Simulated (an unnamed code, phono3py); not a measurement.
## SnTe (Fm-3m): lattice thermal conductivity

Aim: the lattice thermal conductivity of SnTe against temperature, and which phonons carry it.

Program: the unnamed code. Level of theory: DFT LDA, scalar-relativistic, plane waves, PAW. Results are calculated unless marked as measured.

This is a report of a sequence of runs, with most program output left out.

The database entry behind the starting cell differs from later determinations by our own check (about 0.3 % short), so it need not match the best structure at ambient conditions.

## 1. Set-up

It takes space group Fm-3m (No. 225, cubic). Conventional cell: a = 6.302 Å, b = 6.302 Å, c = 6.302 Å, α = 90.00°, β = 90.00°, γ = 90.00°. Nearest to Sn lie 6 Te at 3.15 Å. Nearest to Te lie 6 Sn at 3.15 Å. Farther neighbours and most contacts between anions are not listed.

## 2. Probe on a coarse mesh

Before spending time, one coarse run tells the gap and the pressure of the starting cell.

input.yaml

```yaml
crystal:
  lattice:
    - [0.0, 3.15085, 3.15085]
    - [3.15085, 0.0, 3.15085]
    - [3.15085, 3.15085, 0.0]
  atoms:
    - { symbol: Sn, position: [0.0, 0.0, 0.0] }
    - { symbol: Te, position: [0.5, 0.5, 0.5] }
kpoints:
  mp_grid: { grid: [6, 6, 6] }
hamiltonian:
  xc: lda
scf:
  occupations: { method: gaussian, width: 0.1 }
output:
  forces: true
  stress: true
  eigenvalues: true
```

Run with:

```console
$ dft run input.yaml --threads 16 --pin off --max-ram 30720MiB --backend cpu --events-out ev --progress --plain --runs-dir out
```

The job ended after 0.59 s (16 threads of AMD EPYC 7R43, shared host; peak memory 0.43 GiB).

This step gave:

- pressure: -1.516 GPa
- volume per atom: 31.28 Å³
- gap on the k-mesh: 0.1054 eV

The start is under -1.5 GPa at this level and looks like an insulator or semiconductor on this mesh.

## 3. Finding the static equilibrium

The vibrations must be taken about the equilibrium of this functional, not about the starting cell, so the structure is relaxed.

input.yaml, the sections that differ from step 2:

```yaml
kpoints:
  mp_grid: { grid: [10, 10, 10] }
scf:
  occupations: { method: gaussian, width: 0.01 }
relax:
  adjacent_minimum: "off"
  f_tol: 0.005
  max_steps: 80
  cell: { stress_tol: 0.05 }
# crystal, hamiltonian, output: as in step 2
```

The job ended after 2.7 s (16 threads; peak memory 0.56 GiB; 25 s of CPU time).

Relaxation path:

| step | energy less that of the first step (eV) | largest force component (eV/Å) | pressure (GPa) | volume (Å³) |
| --- | --- | --- | --- | --- |
| 1 | 0.0000 | 0.0000 | -1.50 | 62.56 |
| 2 | -0.0085 | 0.0000 | 0.64 | 59.86 |
| 3 | -0.0099 | 0.0000 | -0.04 | 60.64 |
| 4* | -0.0095 | 0.0000 | -0.04 | 60.64 |

Relaxation steps marked * repeat the geometry before them on a plane-wave basis chosen anew for their cell, so energy and pressure can jump there.

The run keeps the 48 symmetry operations that it works with, so distortions that break them were not tested.

| conventional cell, symmetrised | before | after | change |
| --- | --- | --- | --- |
| a (Å) | 6.302 | 6.237 | -1.0 % |
| b (Å) | 6.302 | 6.237 | -1.0 % |
| c (Å) | 6.302 | 6.237 | -1.0 % |
| volume (Å³/atom) | 31.28 | 30.32 | -3.1 % |

Final coordinates:

```cif
data_structure
_symmetry_space_group_name_H-M 'P 1'
_symmetry_Int_Tables_number 1
_cell_length_a 4.4100
_cell_length_b 4.4100
_cell_length_c 4.4100
_cell_angle_alpha 60.000
_cell_angle_beta 60.000
_cell_angle_gamma 60.000
_cell_volume 60.64
loop_
_atom_site_label
_atom_site_type_symbol
_atom_site_fract_x
_atom_site_fract_y
_atom_site_fract_z
_atom_site_occupancy
Sn1 Sn 0.00000 0.00000 0.00000 1
Te2 Te 0.50000 0.50000 0.50000 1
```

This step gave:

| Item | Value |
| --- | --- |
| pressure | -0.03642 GPa |
| gap on the k-mesh | 0.1964 eV |
| volume per atom | 30.32 Å³ |

The relaxation ends with a pressure of -0.04 GPa.

## 4. Relaxing to small residual forces and stress

The relaxation is repeated with tighter thresholds on force and stress, since phonons are sensitive to what is left; a change of mesh or smearing in the input moves the cell too.

input.yaml, the sections that differ from step 3:

```yaml
crystal:
  lattice:
    - [0.0, 3.1183157825, 3.1183157825]
    - [3.1183157825, 0.0, 3.1183157825]
    - [3.1183157825, 3.1183157825, 0.0]
  atoms:
    - { symbol: Sn, position: [0.0, 0.0, 0.0] }
    - { symbol: Te, position: [0.5, 0.5, 0.5] }
kpoints:
  mp_grid: { grid: [12, 12, 12] }
relax:
  adjacent_minimum: "off"
  f_tol: 0.001
  max_steps: 60
  cell: { stress_tol: 0.01 }
# hamiltonian, scf, output: as in step 3
```

Wall time 3.2 s (16 threads); peak memory 0.6 GiB.

Little changed from the start: no atom moved by 0.005 Å and no cell edge by 0.1 %.

This step gave:

```yaml
pressure: -2.60e-5 GPa
gap_on_the_k_mesh: 0.1983 eV
volume_per_atom: 30.30 Å³
```

The residual pressure is -2.6e-5 GPa, small enough for phonons.

## 5. A faulty attempt

This input was changed on purpose, to see how the program answers.

input.yaml

```yaml
crystal:
  lattice:
    - [0.0, 3.1176971787, 3.1176971787]
    - [3.1176971787, 0.0, 3.1176971787]
    - [3.1176971787, 3.1176971787, 0.0]
  atoms:
    - { symbol: Sn, position: [0.0, 0.0, 0.0] }
    - { symbol: Te, position: [0.5, 0.5, 0.5] }
kpoints:
  mp_grid: { grid: [8, 8, 8] }
hamiltonian:
  xc: lda
scf:
  occupations: { method: gaussian, width: 0.01 }
  max_iter: 100
output:
  eigenvalues: true
phonons:
  supercell: [2, 2, 2]
  dielectric: false
  third_order: { supercell: [2, 2, 2], pair_cutoff: 3.268 }
  lattice_thermal_conductivity:
    qmesh: [9, 9, 9]
    temperatures: [-10, 0, 300]
    isotope_mass_variance:
      - { species: Sn, variance: 0.0003341 }
      - { species: Te, variance: 0.0002839 }
```

Wall time 0.06 s (16 threads); peak memory 0.042 GiB.

The input was rejected at the start.

The program's message: “Error: invalid value for `phonons.lattice_thermal_conductivity.temperatures`: every temperature must be finite and > 0; got -10 K”

The fault put into the input: a temperature of 0 K or below.

## 6. Anharmonic force constants and conductivity, k-mesh 8×8×8, third order supercell 2×2×2

The supercell must be wider than twice the pair cutoff, and the number of displaced cells grows with the pairs inside it, which is where the cost lies.

input.yaml, the sections that differ from step 5:

```yaml
scf:
  occupations: { method: gaussian, width: 0.01 }
phonons:
  method: fd
  qmesh: [4, 4, 4]
  temperatures: { t_max: 1000, t_step: 50 }
  qpath:
    path:
      - [[0.0, 0.0, 0.0], [0.5, 0.0, 0.5], [0.625, 0.25, 0.625]]
      - [[0.375, 0.375, 0.75], [0.0, 0.0, 0.0], [0.5, 0.5, 0.5], [0.5, 0.25, 0.75], [0.5, 0.0, 0.5]]
    npoints: 10
  third_order: { supercell: [2, 2, 2], pair_cutoff: 3.268 }
  lattice_thermal_conductivity:
    qmesh: [11, 11, 11]
    temperatures: [50.0, 100.0, 150.0, 200.0, 300.0, 400.0, 500.0, 600.0, 800.0]
    isotope_mass_variance:
      - { species: Sn, variance: 0.0003341 }
      - { species: Te, variance: 0.0002839 }
  dielectric: false
# crystal, kpoints, hamiltonian, output: as in step 5
```

Wall time 6.7 min (16 threads); peak memory 6.2 GiB.

The run stopped after its SCF cycle had converged; no result of it is taken.

## 7. Anharmonic force constants and conductivity, k-mesh 6×6×6, third order supercell 3×3×3

Pairs of atoms inside the cutoff are displaced in a supercell, the forces give the cubic constants, and these give the three-phonon rates of the Boltzmann equation.

input.yaml, the sections that differ from step 6:

```yaml
kpoints:
  mp_grid: { grid: [6, 6, 6] }
phonons:
  method: fd
  qmesh: [6, 6, 6]
  temperatures: { t_max: 1000, t_step: 50 }
  qpath:
    path:
      - [[0.0, 0.0, 0.0], [0.5, 0.0, 0.5], [0.625, 0.25, 0.625]]
      - [[0.375, 0.375, 0.75], [0.0, 0.0, 0.0], [0.5, 0.5, 0.5], [0.5, 0.25, 0.75], [0.5, 0.0, 0.5]]
    npoints: 10
  third_order: { supercell: [3, 3, 3], pair_cutoff: 4.559 }
  lattice_thermal_conductivity:
    qmesh: [17, 17, 17]
    temperatures: [50.0, 100.0, 150.0, 200.0, 300.0, 400.0, 500.0, 600.0, 800.0]
    isotope_mass_variance:
      - { species: Sn, variance: 0.0003341 }
      - { species: Te, variance: 0.0002839 }
  dielectric: false
# crystal, hamiltonian, scf, output: as in step 6
```

Elapsed: 34 min, on 16 threads; peak memory 25 GiB.

The run stopped after its SCF cycle had converged; no result of it is taken.

## 8. Summary of results

```yaml
conductivity: not obtained on sound settings
```

In words: No conductivity was obtained: the force constants were solved, but the program refused the transport step, in the last run because 9 wavevectors of its mesh carry an imaginary mode, down to 45i cm⁻¹. The PAW files were made for PBE and are used here under another functional, for which the program regenerates the frozen cores.

[Logs are printed without paths, hosts, clocks, repeated set-up lines and the standing remarks that a program may print on its own settings, such as how far it seeks lower states.]

[Hosts, paths, dates, database ids (printed as entryN), source tags and the programs' standing remarks are cut or masked in the printed files.]

[A step with changed settings may run another functional than the one named; its input shows which.]

[Pressures of single members of a volume series are the stress at the run's cutoff; with an incomplete basis they can lie off −dE/dV of the same runs, and they are not shown converged.]
